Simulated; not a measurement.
# Angle-resolved view of monolayer T-PtS2

Aim: the bands that angle-resolved photoemission would see on monolayer T-PtS2, and the vacuum level. Spin–orbit coupling is left out of the bands unless a step names it.

Program: an electronic-structure code. Level of theory: DFT, PBEsol, plane-wave PAW, default files, scalar-relativistic. Results are calculated unless marked as measured.

## (1) Set-up

Symmetry: P-3m1, No. 164, trigonal system. The conventional cell has a = 3.543 Å, b = 3.543 Å, c = 5.039 Å, α = 90.00°, β = 90.00°, γ = 120.00°. Nearest to Pt lie 6 S at 2.34 Å. S has 3 Pt at 2.34 Å nearest. Farther neighbours and most contacts between anions are not listed.

## (2) The crystal that the slab is cut from

The crystal itself, as given and without relaxation, is the reference for what the surface changes.

The input, input.yaml:

```yaml
crystal:
  lattice:
    - [3.5432, 0.0, 0.0]
    - [-1.7716, 3.0685012107, 0.0]
    - [0.0, 0.0, 5.0388]
  atoms:
    - { symbol: Pt, position: [0.0, 0.0, 0.0] }
    - { symbol: S, position: [0.6666666667, 0.3333333333, 0.773] }
    - { symbol: S, position: [0.3333333333, 0.6666666667, 0.227] }
kpoints:
  mp_grid: { grid: [12, 12, 6] }
scf:
  occupations: { method: fermi_dirac, width: 0.02 }
  n_extra_bands: 12
hamiltonian:
  xc: pbesol
  pseudopotentials: { kind: paw }
output:
  forces: true
  stress: true
  efg: { contact_densities: true }
  dos:
    projected: true
    de: 0.05
    e_range: [-30, 12]
    nscf_kmesh: { grid: [12, 12, 8] }
```

Launch:

```
$ dft run input.yaml --threads 2 --pin off --max-ram 4096MiB --backend cpu --events-out ev --progress --plain --runs-dir out
```

Numbers of over 12 decimals in the logs are rounded to 6 here.

The program printed:

```text
scf.n_extra_bands = 12 over 15 filled bands (N_el = 30.0): the run solves 27 bands
Pt: output.efg is read without spin–orbit coupling, which moves field gradients at and beside such atoms by some per cent and up to a factor of two; PAW files take it under magnetization.noncollinear and magnetization.spin_orbit
Engine: dft, x86_64-unknown-linux-gnu
Pseudopotentials: kind: paw
Pseudopotential: Pt, paw, valence charge 18, recommended cutoff 420 eV (normal), Pt.paw
Pseudopotential: S, paw, valence charge 6, recommended cutoff 420 eV (normal), S.paw
Functional definition: PBEsol
  exchange = pbesol_x
  correlation = pbesol_c
Crystal: 3 atoms, lattice volume = 54.783 Å³
Basis set: ecut = 420 eV, 1043 PW (Γ), exchange–correlation on 48×48×72 points (8 copies of the dense FFT grid, shifted against one another)
Bands: 27, of which v1, the nominal top of the filled ones, is band 15 counted from 1 (14 counted from 0)
Symmetry: 12 space group operations
Space group: P-3m1 (ITA 164), of the structure as read, at distance tolerance 3.8e-5 Å
k-points: 100 of 864
Non-local potential: Pt, projectors of the file, l = 0: 3, l = 1: 2, l = 2: 2, l = 3: 1
Non-local potential: S, projectors of the file, l = 0: 2, l = 1: 2, l = 2: 2
PAW form: soft (Blöchl's): semilocal exchange-correlation on the pseudo side does not see the compensation charge
PAW frozen core: Pt, regenerated for the run's functional, and the local potential with it (the file was generated under x = pbe(κ = 0.804, μ = 0.219515), c = pbe(β = 0.066725))
PAW frozen core: S, regenerated for the run's functional, and the local potential with it (the file was generated under x = pbe(κ = 0.804, μ = 0.219515), c = pbe(β = 0.066725))
PAW one-centre angular grid: Pt, 590 points (default); XC on 64 Gauss nodes
PAW one-centre angular grid: S, 110 points (default); XC on 64 Gauss nodes
Initial density: superposition of atomic densities (neutral atoms: chi_scale 0, normalization atom), corrected by the library's trained network
Initial wavefunctions: pseudopotential atomic-orbital guess
Functional: x = pbesol(κ = 0.804, μ = 0.123457), c = pbesol(β = 0.046)
SCF iter   1: F=—  HF=-14154.813701 eV  |F-HF|=—  |Δ(HF+E_count)|=         —  Δρ=4.61e-3  dr2=1.72e-2  ethr=1.77e-3  ⟨swp⟩=6.2  Hψ=13786  notcnv=0  defer=129
preconditioner: auto → Resta (q_TF=auto, 2.468 Å⁻¹)  ε∞=3.5  [insulator: Δε(μ)=0.772 eV  Ē_g=14.737 eV  σ=0.020 eV  W_gap=1.00  n_scr=20 (ndim 8)  ℏωp=23.5 eV  f_vac=0.021  D(μ)=0.00/eV (n_scr^D=0)  ε∞_Penn≈3.5]
SCF iter   2: F=—  HF=-14154.810701 eV  |F-HF|=—  |Δ(HF+E_count)|=   3.00e-3  Δρ=2.50e-3  dr2=3.24e-3  ethr=5.73e-5  ⟨swp⟩=2.0  Hψ=4152  notcnv=0  defer=548
SCF iter   3: F=—  HF=-14154.810342 eV  |F-HF|=—  |Δ(HF+E_count)|=   3.59e-4  Δρ=1.09e-3  dr2=9.25e-4  ethr=1.08e-5  ⟨swp⟩=2.1  Hψ=3723  notcnv=0  defer=548
SCF iter   4: F=—  HF=-14154.810241 eV  |F-HF|=—  |Δ(HF+E_count)|=   1.02e-4  Δρ=3.05e-4  dr2=3.95e-5  ethr=3.08e-6  ⟨swp⟩=2.4  Hψ=3091  notcnv=0  defer=548
SCF iter   5: F=—  HF=-14154.810266 eV  |F-HF|=—  |Δ(HF+E_count)|=   2.53e-5  Δρ=1.01e-4  dr2=8.62e-6  ethr=1.32e-7  ⟨swp⟩=2.0  Hψ=3066  notcnv=0  defer=548
SCF iter   6: F=—  HF=-14154.810264 eV  |F-HF|=—  |Δ(HF+E_count)|=   1.60e-6  Δρ=2.81e-5  dr2=4.67e-7  ethr=2.87e-8  ⟨swp⟩=2.2  Hψ=2985  notcnv=0  defer=548
SCF iter   7: F=-14154.810265 eV  HF=-14154.810265 eV  |F-HF|=1.18e-8  |Δ(HF+E_count)|=   2.97e-7  Δρ=3.94e-6  dr2=1.02e-8  ethr=3.33e-10  ⟨swp⟩=10.0  Hψ=13491  notcnv=0
SCF 1 converged in 7 iterations: F = -14154.810265 eV  dr2 = 1.02e-8
  greatest PAW one-centre occupation: 1.000 electrons in one spin orbital (limit 2), on the Pt atom at site 0 (counted from 0), in its partial waves of l = 0
NSCF: frozen V_eff on 131 k-points
SCF converged after 7 iterations
Free energy (F): -14154.810265 eV
Harris-Foulkes:  -14154.810265 eV  (|F-HF|=1.18e-8)
Internal energy: -14154.810265 eV  (E = F + TS)
E sigma→0 (E₀):  -14154.810265 eV
Fermi energy:    11.326448 eV
--- Per-component energies (eV) ---
  E_band       = -323.671835
  E_kinetic    = 854.113969
  E_local      = -3142.372101  (includes V_loc(G=0)·N_el)
  E_nonlocal   = 258.627672
  E_hartree    = 1242.850032
  E_xc         = -454.002068
  E_vxc        = -479.044208  (∫ρ·V_xc dr)
  E_paw        = -10484.234453  (= ΣΔE_a)
  E_vpaw       = -300.698567  (= ΣTr[D̂ρ^β])
  E_aug_tail   = 0.000179  (compensation charges beyond the density's cutoff)
  E_ewald      = -2430.204375
  E_core_change = 0.410880  (= ΣΔE_core)
  E_smearing   = -0.000000  (= −TS)
  E_closure    = -0.000000  (closes the sum)
  Σ components = -14154.810265   (vs F -14154.810265, Δ=0.00e0)
--- Forces (eV/Å), atoms counted from 1 ---
  atom   1  Pt    -0.00000000     0.00000000     0.00000000
  atom   2  S      0.00000000    -0.00000000    -0.95277923
  atom   3  S     -0.00000000     0.00000000     0.95277923
  max |Σ_I F_I| component: 1.11e-16 eV/Å
--- Stress (GPa, compression-positive) ---
        6.667346       0.000000       0.000000
        0.000000       6.667346       0.000000
        0.000000       0.000000       5.849051
  P = ⅓ Tr σ = 6.3946 GPa (63.946 kbar)
--- PAW observables at the nuclei: V_zz in 10²¹ V/m², potentials from the cell's mean, atoms counted from 1 ---
  atom   1  Pt V_zz =    +9.768829   η = 0.0000   by run symmetry: allowed
            electrostatic potential = -16112.489302 V   contact ρ = 12069444.397258 e/Å³
  atom   2  S  V_zz =    -6.999877   η = 0.0000   by run symmetry: allowed
            electrostatic potential = -1637.092574 V   contact ρ = 19704.515876 e/Å³
  atom   3  S  V_zz =    -6.999877   η = 0.0000   by run symmetry: allowed
            electrostatic potential = -1637.092574 V   contact ρ = 19704.515876 e/Å³
--- Band table (eV; the first three rows and the last of 100) ---
  k-point 0: bands = [... 11 lower, 9.0709, 9.7357, 9.7357, 10.7490, 13.3242, 13.3242, 15.5115, 16.4730, ... 8 higher]
  k-point 1: bands = [... 11 lower, 8.9698, 9.6869, 9.6869, 10.4976, 13.4391, 13.4391, 15.5784, 16.9386, ... 8 higher]
  k-point 2: bands = [... 11 lower, 8.6221, 9.5934, 9.5934, 10.1067, 13.6790, 13.6790, 15.9220, 17.7314, ... 8 higher]
  k-point 99: bands = [... 11 lower, 7.2623, 7.3022, 8.9843, 8.9843, 13.0815, 13.0815, 18.0605, 18.6121, ... 8 higher]
```

Run time: 3.4 s. Hardware: 2 threads of AMD EPYC 9R45, shared host; peak memory 0.52 GiB; 5.6 s of CPU time.

Numbers from this step:

```
free energy                                    : -14154.8103 eV
Fermi energy                                   : 11.33 eV
symmetry operations                            : 12
pressure                                       : 6.395 GPa
gap on the k-mesh                              : 0.7777 eV
zero of energy                                 : valence-band maximum
share of occupied states in no projected shell : 0.0112 of the occupied states in the window
```

The DOS has structure finer than the step of the table below, so its rows give means over 1 eV, whole bins alone (the curve runs from -17.2 to 12.3 eV). Peaks (eV: height): total -13.3: 6.58, -6.5: 5.50, -4.6: 5.50, -3.4: 5.78; S 3p -6.5: 2.25, -5.9: 2.20, -1.3: 3.01, 1.8: 2.77; Pt 5d -7.2: 2.08, -6.5: 3.15, -4.6: 3.20, -3.4: 4.64; S 3s -13.7: 1.74, -13.3: 5.56; Pt 6s -7.2: 0.239, -5.9: 0.257, 5.6: 0.462, 6.9: 0.343.

* holds the states left over by the projection beside any projected weight of its own. The DOS by E, zero at the valence-band maximum; means over each step; values in states/eV/cell:

```tsv
E (eV)	total	S 3p	Pt 5d	S 3s	Pt 6s	Pt 6p*
-16	0.0272	9.6e-4	3.8e-4	0.0151	0.0107	1.2e-5
-15	0.581	0.0348	0.0104	0.355	0.178	0.00135
-14	1.22	0.0592	0.118	0.899	0.137	0.00417
-13	2.15	0.0399	0.271	1.82	0.00606	0.00677
-12	0.0203	9.8e-5	7.0e-4	0.0193	1.1e-6	6.0e-5
-11	0	0	0	0	0	0
-10	0	0	0	0	0	0
-9	0	0	0	0	0	0
-8	0.282	0.148	0.0843	0.00907	0.0371	0.00313
-7	3.09	1.38	1.49	0.0603	0.119	0.0341
-6	2.45	1.15	1.05	0.133	0.0961	0.0318
-5	2.91	1.16	1.53	0.129	0.0567	0.0410
-4	1.47	0.411	0.992	0.0351	0.00982	0.0220
-3	2.93	1.02	1.68	0.0839	0.0950	0.0483
-2	2.68	1.64	0.909	0.0594	0.0191	0.0560
-1	1.78	1.31	0.401	0.0273	0.00679	0.0403
0	0.402	0.324	0.0595	0.00812	0.00302	0.00753
1	1.14	0.624	0.378	0.0727	0.00211	0.0582
2	2.77	1.76	0.804	0.0801	0.00646	0.124
3	0.0928	0.0634	0.0266	2.8e-4	4.3e-5	0.00249
4	0	0	0	0	0	0
5	0.787	0.137	0.0165	0.0177	0.169	0.447
6	1.57	0.239	0.0189	0.0445	0.334	0.931
7	1.55	0.118	0.0150	0.0487	0.229	1.13
8	2.18	0.0562	0.0154	0.0186	0.0892	2.00
9	2.17	0.0625	0.0160	0.0117	0.0826	2.00
10	2.40	0.0540	0.0159	0.00998	0.0805	2.24
11	2.33	0.0313	0.0150	0.00470	0.0553	2.22
```

This run's widths, added to any smearing of the DOS itself: Gaussian 0.2 eV, Lorentzian 0.05 eV plus 0.05 an eV of depth. The intensity by binding energy, zero at the valence-band maximum; values in % of the maximum within 13 eV:

```tsv
binding energy (eV)	60 eV	600 eV	1486.7 eV	9251.7 eV
-1	0.701	0.862	0.696	0.652
0	3.45	5.42	3.04	2.30
1	19.5	27.3	17.8	14.7
2	46.2	56.7	44.0	39.6
3	61.8	67.6	61.2	59.5
4	34.1	35.2	33.8	33.0
5	61.9	67.7	61.4	59.3
6	45.7	54.6	45.5	43.8
7	60.8	67.6	59.7	57.7
8	7.84	9.47	7.85	7.76
9	2.11	2.77	2.28	2.26
10	1.34	2.13	1.65	1.68
11	1.39	2.83	2.04	2.13
12	3.00	7.52	5.15	5.43
13	18.1	47.4	32.2	33.8
14	11.3	31.0	20.8	23.1
15	4.13	13.1	8.52	10.6
16	1.26	3.68	2.44	2.99
17	0.567	1.46	0.995	1.15
```

Recipe: projected DOS times atomic cross section and asymmetry factor (unpolarised light, 60° from the beam), occupied states only, Fermi edge at 20 K, a Lorentzian width of 0.05 eV growing by 0.05 eV per eV of binding energy, and a resolution of 0.2 eV. Curves are cut 10 eV under the photon energy, above any shell that the free atom's threshold puts out of reach, or at the lower edge of the window: 17.2 eV at 60 eV, 17.2 eV at 600 eV, 17.2 eV at 1486.7 eV and 17.2 eV at 9251.7 eV. Matrix elements of the solid and inelastic losses aren't modelled, nor non-dipole terms, which matter above 3 keV.

How the area divides among the shells (%):

```tsv
shell	60 eV	600 eV	1486.7 eV	9251.7 eV
Pt 6s	0.1	0.7	0.8	3.5
Pt 5d	79.7	54.0	75.6	78.5
S 3s	6.5	20.2	14.8	15.9
S 3p	13.7	25.0	8.7	1.7
```

(Continued in part 2 of 3.)

[Logs are printed without paths, hosts, clocks, repeated set-up lines and the standing remarks that a program may print on its own settings, such as how far it seeks lower states.]

[Hosts, paths, dates, database ids (printed as entryN), source tags and the programs' standing remarks are cut or masked in the printed files.]

[Maps of the electrostatic potential energy from the program leave out the sawtooth potential of an applied field or a dipole correction, so their vacuum need not be flat; work functions include it.]
